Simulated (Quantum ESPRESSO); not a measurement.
# Calculated records

```
! title: Germanium (Fd-3m): converging a phonon run
! method: DFT LDA, scalar-relativistic, plane waves, PseudoDojo norm-conserving pseudopotentials
! program: Quantum ESPRESSO 7.5
! settings of one run: cutoff 86 Ry, 10×10×10 k-mesh, Marzari-Vanderbilt occupations, smearing width 0.02 Ry, response threshold 1.00e-18, q point (0, 0, 0)
! notes: These are harmonic frequencies at zero temperature: anharmonic shifts and linewidths and thermal expansion are left out. In a metal the frequencies hang on the k mesh and the smearing, most of all near Kohn anomalies.
! space group after relaxation: Fd-3m
! volume per atom: 22.2 Å³
! highest optical zone-centre mode (no LO-TO term): 283.4 cm⁻¹
! imaginary optical modes at the zone centre (no q mesh in this session): none
! shift between the two tightest values of k divisions: 0.80 cm⁻¹
CELL_PARAMETERS angstrom
-2.81006 0.00000 2.81006
0.00000 2.81006 2.81006
-2.81006 2.81006 0.00000
ATOMIC_POSITIONS crystal
Ge 0.50000 0.50000 0.50000
Ge 0.25000 0.25000 0.25000
```

Wall times in the study that this comes from, which may hold more runs than are used here (LDA, Ge, 2 atoms), on shared hosts:

| program | run | k-mesh | cutoff | hardware | runs | wall time |
| --- | --- | --- | --- | --- | --- | --- |
| Quantum ESPRESSO's pw.x | SCF | 4×4×4 to 16×16×16 | 86 Ry | 4 MPI ranks of Arm Neoverse V1 | 8 | 3.8 to 56 s each |
| Quantum ESPRESSO's pw.x | cell relaxation | 12×12×12 | 103 Ry | 4 MPI ranks of Arm Neoverse V1 | 1 | 3.2 min |
| Quantum ESPRESSO's ph.x | phonons by linear response | 10×10×10 to 16×16×16 | 86 Ry | 4 MPI ranks of Arm Neoverse V1 | 5 | 6.1 to 19 min each |
| Quantum ESPRESSO's dynmat.x | zone-centre modes, IR and Raman | 10×10×10 | 86 Ry | 1 thread of Arm Neoverse V1 | 1 | 0.46 s |
| Quantum ESPRESSO's ph.x | phonons by linear response (altered settings) | 4×4×4 to 8×8×8 | 86 Ry | 4 MPI ranks of Arm Neoverse V1 | 3 | 67 s to 4 min each |

Each time is that of one step. Some steps read the files of earlier runs, which need not all be listed here.

[Host names and launcher messages were left out of these logs when they were recorded.]

[Logs are printed without paths, hosts, clocks, repeated set-up lines and the standing remarks that a program may print on its own settings, such as how far it seeks lower states.]

[Hosts, paths, dates, database ids (printed as entryN), source tags and the programs' standing remarks are cut or masked in the printed files.]
